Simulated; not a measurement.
# Lattice dynamics of Cu (Fm-3m, 1 atom in the cell), part 2 of 2

How does Cu (Fm-3m, 1 atom in the cell) vibrate, and is this structure a minimum?

DFT PBEsol, scalar-relativistic, plane waves, PAW; PAW set soft_1.

So far. Step 3 (Relaxing to small forces for the phonons): The forces vanish by symmetry and the pressure is 0.006 GPa, within the tolerances set. The cell now holds 11.31 Å³/atom. The relaxed cell has a = 3.563 Å (conventional setting).

### 4. The dispersion

Stability and thermal properties need the whole zone. Linear response on a 4×4×4 q mesh gives force constants as far as a supercell of that size would.

input.yaml reads:

```yaml
crystal:
  lattice:
    - [0.0, 1.7817113821, 1.7817113821]
    - [1.7817113821, 0.0, 1.7817113821]
    - [1.7817113821, 1.7817113821, 0.0]
  atoms:
    - { symbol: Cu, position: [0.0, 0.0, 0.0] }
kpoints:
  mp_grid: { grid: [24, 24, 24] }
hamiltonian:
  xc: pbesol
  pseudopotentials: { kind: paw, paw: { folder: soft_1 }, xc_functional: pbe }
scf:
  occupations: { method: methfessel_paxton, width: 0.2 }
output:
  eigenvalues: true
phonons:
  method: dfpt
  qmesh: [4, 4, 4]
  temperatures: { t_max: 1000, t_step: 50 }
  qpath:
    path:
      - [[0.0, 0.0, 0.0], [0.5, 0.0, 0.5], [0.625, 0.25, 0.625]]
      - [[0.375, 0.375, 0.75], [0.0, 0.0, 0.0], [0.5, 0.5, 0.5], [0.5, 0.25, 0.75], [0.5, 0.0, 0.5]]
    npoints: 10
```

On the command line:

```sh
$ dft run input.yaml --threads 4 --pin off --max-ram 7168MiB --backend cpu --events-out ev --progress --plain --runs-dir out
```

Numbers of over 12 decimals in the logs are rounded to 6 here.

The program printed:

```text
[...]
Crystal: 1 atoms, lattice volume = 11.312 Å³
Basis set: ecut = 420 eV, 229 PW (Γ), exchange–correlation on 36×36×36 points (8 copies of the dense FFT grid, shifted against one another)
Bands: 14, of which v1, the nominal top of the filled ones, is band 10 counted from 1 (9 counted from 0)
Symmetry: 48 space group operations
k-points: 413 of 13824
[...]
SCF iter   1: F=—  HF=-6589.882148 eV  |F-HF|=—  |Δ(HF+E_count)|=         —  Δρ=2.99e-1  dr2=5.95e0  ethr=3.10e-3  ⟨swp⟩=4.9  Hψ=26721  notcnv=0
[...]
SCF iter   8: F=-6588.780817 eV  HF=-6588.780817 eV  |F-HF|=1.82e-12  |Δ(HF+E_count)|=  1.09e-11  S|Δr|=    0.00e0  Δρ=4.65e-8  dr2=1.04e-13  ethr=1.00e-12  ⟨swp⟩=6.5  Hψ=23712  notcnv=0
SCF 1 converged in 8 iterations: F = -6588.780817 eV  dr2 = 1.04e-13
[...]
NSCF: frozen V_eff on 413 k-points
[...]
DFPT response loops at q = (0, 0, 0) (fractional): preconditioner auto → Kerker (q_TF=auto, 2.975 Å⁻¹) (partly filled bands, converged f_vac=0.000); β = 1.00, the filter's whole step (`scf.mixing.beta` (0.50) is not read by the response loops under this deck's `scf.mixing.preconditioner`; to damp them name `kerker` or `kerker_dos`, under which they read `scf.mixing.beta`, and type it under 1.00, their step now; both keys bind the ground state too); Broyden in place of MSR1
[...]
phonons.qmesh, q = [0.0000, 0.2500, -0.5000]: its response loops start from zero, take more passes and end by a threshold: the memory limit or budget leaves too little room for the subspace of the ground state's own states beside the solves, or none could be made (phonons.method)
[...]
SCF converged after 8 iterations
[...]
Free energy (F): -6588.780817 eV
[...]
Internal energy: -6588.781178 eV  (E = F + TS)
E sigma→0 (E₀):  -6588.780907 eV
Entropy (-TS):   0.000361 eV (0.361 meV/atom)
Fermi energy:    17.101080 eV
[...]
--- Band table (eV; the first three rows and the last of 413) ---
  k-point 0: bands = [... 6 lower, 13.9549, 13.9549, 14.8568, 14.8568, 40.0367, 42.8968, 42.8968, 42.8968]
  k-point 1: bands = [... 6 lower, 13.9682, 13.9682, 14.8513, 14.8513, 39.7384, 41.8559, 42.6689, 42.6689]
  k-point 2: bands = [... 6 lower, 14.0051, 14.0051, 14.8378, 14.8378, 38.3823, 41.0023, 42.1881, 42.1881]
  k-point 412: bands = [... 6 lower, 13.3901, 14.8067, 15.6246, 23.4092, 23.4092, 25.5909, 26.2120, 45.8815]
--- Phonons (Γ-DFPT): 1 representative perturbation + reference (Σ response iterations 3) ---
  ASR residual: 4.259e-6 → 0.000e0 eV/Å²; symmetrization residual: 6.821e-13 eV/Å²
  ASR residual per site (eV/Å²): 4.26e-6
  Γ frequencies (cm⁻¹): 0.00 0.00 0.00
--- Phonons (arbitrary-q DFPT): 8 irreducible q on the 4×4×4 mesh ---
  q = [0.0000, 0.0000, 0.0000] (star 1, of the zone-centre solve; hermiticity 3.30e-8, symmetrization 1.60e-7): 0.00 0.00 0.00
  q = [0.0000, 0.0000, 0.2500] (star 8, 1 solved perturbation on 7200 of 13824 k-point pairs; hermiticity 4.50e-13, symmetrization 6.18e-13): 84.76 84.76 193.85
[...]
q = [0.0000, 0.2500, 0.2500] (star 6, 2 solved perturbations in 5784 linear systems a pass and spin channel, the states on 3756 of 13824 k-point pairs; hermiticity 8.48e-13, symmetrization 4.40e-13): 129.64 129.64 192.53
[...]
sum rule: each row above includes the acoustic sum rule's correction from the zone centre's row sums; it moved no ω² by more than (0.14 cm⁻¹)²
  mesh force constants: q→R imaginary residual 0.00e0; ASR residual 4.259e-6 → 0.000e0 eV/Å²; symmetrization residual 1.776e-15 eV/Å²
  interpolated dispersion: 62 rows × 3 modes
  density of states and harmonic sums: on the 32×32×32 q-mesh, interpolated from the force constants of a 4×4×4 supercell (no non-analytic term)
  largest difference from the sums on the solved wave vectors: F 1.07e-2 eV, S 1.47e-5 and C_V 4.03e-6 eV/K
  zero-point energy: 0.032453 eV/cell   skipped modes (ω ≤ 0): 3   left out of the sums: 3.05e-5 of the cell's modes: C_V's classical limit lies that fraction below 3 k_B per atom; for a crystal, a wire or a layer, F and S can be off by more, and a phonons.interpolated_qmesh denser along its periods is the remedy for the sampling
```

Wall time 5.1 min (4 threads of Arm Neoverse V2, shared host); peak memory 3.7 GiB.

Numbers from this step:

| Property | Result |
| --- | --- |
| sum-rule residual before enforcement | 4.26e-6 eV/Å² |
| lowest frequency on the path | 0 cm⁻¹ |
| highest frequency on the path or at a solved wavevector | 262.5 cm⁻¹ |
| mean frequency | 174.5 cm⁻¹ |
| Debye temperature (second moment) | 338 K |
| logarithmic mean frequency | 165.8 cm⁻¹ |
| lowest mode on the q mesh (acoustic modes at Γ apart) | 84.76 cm⁻¹ |
| zero-point energy per atom | 32.45 meV |
| heat capacity at 300 K | 23.44 J/(mol atoms K) |
| vibrational entropy at 300 K | 31.43 J/(mol atoms K) |

Frequencies (cm⁻¹) solved at each irreducible wavevector; negative means imaginary. Frequencies by wavevector, by row:

| q in reciprocal lattice units | star | mode 1 | mode 2 | mode 3 |
| --- | --- | --- | --- | --- |
| 0 0 0 | 1 | 0 | 0 | 0 |
| 0 0 0.25 | 8 | 84.8 | 84.8 | 193.8 |
| 0 0 -0.5 | 4 | 120.9 | 120.9 | 262.4 |
| 0 0.25 0.25 | 6 | 129.6 | 129.6 | 192.5 |
| 0 0.25 -0.5 | 24 | 152.6 | 178.6 | 243.7 |
| 0 0.25 -0.25 | 12 | 121.8 | 180.1 | 228.8 |
| 0 -0.5 -0.5 | 3 | 181.1 | 181.1 | 258.2 |
| 0.25 -0.5 -0.25 | 6 | 177.9 | 220.1 | 220.1 |

Interpolated from a 4×4×4 q mesh. Phonon branches along the path, in cm⁻¹:

| point | branch 1 | branch 2 | branch 3 |
| --- | --- | --- | --- |
| Γ | 0 | 0 | 0 |
| halfway | 130 | 130 | 192 |
| X | 181 | 181 | 258 |
| halfway | 176 | 190 | 253 |
| U | 163 | 209 | 237 |
| jump to K | 163 | 209 | 237 |
| halfway | 93 | 142 | 207 |
| Γ | 0 | 0 | 0 |
| halfway | 85 | 85 | 194 |
| L | 121 | 121 | 262 |
| halfway | 145 | 179 | 246 |
| W | 178 | 220 | 220 |
| halfway | 179 | 192 | 248 |
| X | 181 | 181 | 258 |

The phonon branches as a text plot (rows in cm⁻¹):

```
    257 |           ****                       *******         **
    246 |         **    **                            *      **
    235 |        *        *  **               *        **   *
    224 |                  **  *             *           ***
    213 |       *         *                              * *
    202 |                *  *   *                       *   *
    191 |      *       **    **             *          *     **
    180 |           ****         *                    *  ********
    170 |         **    **     *
    159 |    **  *        *                *         *  *
    148 |       *          *      **                * **
    137 |                   *   *                  * *
    126 |   *  *             **           *      ****
    115 |                      * *             **
    104 |    **                     *         *
     93 |                       * **         *
     82 |  **                            *  *
     71 |                        *         *
     60 |  *                      ***
     49 |                            *  * *
     38 | *                         *    *
     27 | *                          *
     16 |                            *  *
      5 |*                            **
         Γ           X  U|K            Γ         L        W     X
```

Tetrahedra on a 32×32×32 mesh, mean over bins of 5 cm-1. Interpolated from a 4×4×4 q mesh. Phonon density of states against wavenumber; read off at these points:

wavenumber (cm⁻¹), phonon density of states (1/cm⁻¹/cell) and a bar:
```
        2     0.0000 
       12     0.0001 
       28     0.0004 
       38     0.0008 #
       52     0.0016 #
       62     0.0023 ##
       78     0.0037 ###
       88     0.0050 ####
      102     0.0079 #######
      112     0.0111 ##########
      128     0.0193 #################
      138     0.0204 ##################
      152     0.0220 ####################
      162     0.0227 ####################
      172     0.0234 #####################
      178     0.0217 ####################
      188     0.0147 #############
      202     0.0130 ############
      212     0.0107 ##########
      228     0.0163 ###############
      238     0.0318 #############################
      242     0.0334 ##############################
      252     0.0137 ############
      262     0.0011 #
```

Second derivatives of the energy by pair, one row for each kind of neighbour of each atom listed. Each entry sums the pair over the periodic images of the supercell that the q mesh stands for, and in a polar crystal it holds the long-range dipole part too. Force constants by pair, by row:

| atom | neighbour | distance (Å) | third of the trace (eV/Å²) | along the pair's line (eV/Å²) |
| --- | --- | --- | --- | --- |
| Cu1 | itself | 0 | 7.723 | – |
| Cu1 | Cu | 2.52 | -0.6067 | -2.039 |
| Cu1 | Cu | 3.563 | 0.0051 | -0.0513 |
| Cu1 | Cu | 4.364 | -0.0202 | -0.0595 |
| Cu1 | Cu | 5.039 | -0.0093 | -0.0355 |
| Cu1 | Cu | 5.634 | 0.0032 | 0.0124 |
| Cu1 | Cu | 6.172 | 0.0052 | 0.0052 |
| Cu1 | Cu | 7.127 | 0.0172 | 0.0172 |

Harmonic thermodynamic functions per atom, from the density of states. Interpolated from a 4×4×4 q mesh. Thermodynamic functions, by row:

| T (K) | F_vib (meV/atom) | S (J/mol-atom/K) | C_V (J/mol-atom/K) |
| --- | --- | --- | --- |
| 0 | 32.45 | 0 | 0 |
| 50 | 32.19 | 2.038 | 5.504 |
| 100 | 29.37 | 9.137 | 15.15 |
| 200 | 12.72 | 22.24 | 21.74 |
| 300 | -15.35 | 31.43 | 23.44 |
| 400 | -51.63 | 38.28 | 24.08 |
| 500 | -94.2 | 43.69 | 24.38 |
| 600 | -141.9 | 48.15 | 24.55 |
| 700 | -193.8 | 51.94 | 24.66 |
| 800 | -249.4 | 55.24 | 24.72 |
| 900 | -308.1 | 58.15 | 24.77 |
| 1000 | -369.8 | 60.77 | 24.8 |

Harmonic mean-square displacement, third of the trace. Interpolated from a 4×4×4 q mesh. Mean square displacements, by row:

| T (K) | Cu1 U_eq (Å²) |
| --- | --- |
| 0 | 0.00171 |
| 100 | 0.00248 |
| 300 | 0.00592 |
| 600 | 0.01152 |

Symmetry leaves 8 wavevectors to solve. The lowest mode among them, the acoustic zeros apart, lies at q = (0, 0, 0.25) and is real, 84.8 cm⁻¹.

### 5. Summary of results

```json
{
 "space group after relaxation (within 0.01 Å)": "Fm-3m",
 "volume per atom": "11.3 Å³",
 "electronic character": "no gap on this mesh",
 "lowest mode on the q mesh (acoustic modes at Γ apart)": "84.8 cm⁻¹",
 "highest frequency on the path or at a solved wavevector": "262 cm⁻¹",
 "zero-point energy per atom": "32.5 meV",
 "heat capacity at 300 K": "23.4 J/(mol atoms K)",
 "vibrational entropy at 300 K": "31.4 J/(mol atoms K)",
 "Debye temperature (second moment)": "338 K",
 "imaginary modes on the 4×4×4 q mesh": "none"
}
```

**Reading.** The structure is a minimum as far as tested: no mode is imaginary at the 8 irreducible wavevectors of the 4×4×4 mesh, and the softest away from the acoustic zeros lies at 85 cm⁻¹. With no gap, or one that is small against the smearing, the frequencies hang on the k mesh and the smearing, most of all near Kohn anomalies. The PAW files were made for PBE and serve the other functionals too. These are harmonic frequencies at zero temperature: anharmonic shifts, linewidths and thermal expansion are left out.

[Logs are printed without paths, hosts, clocks, repeated set-up lines and the standing remarks that a program may print on its own settings, such as how far it seeks lower states.]

[Hosts, paths, dates, database ids (printed as entryN), source tags and the programs' standing remarks are cut or masked in the printed files.]
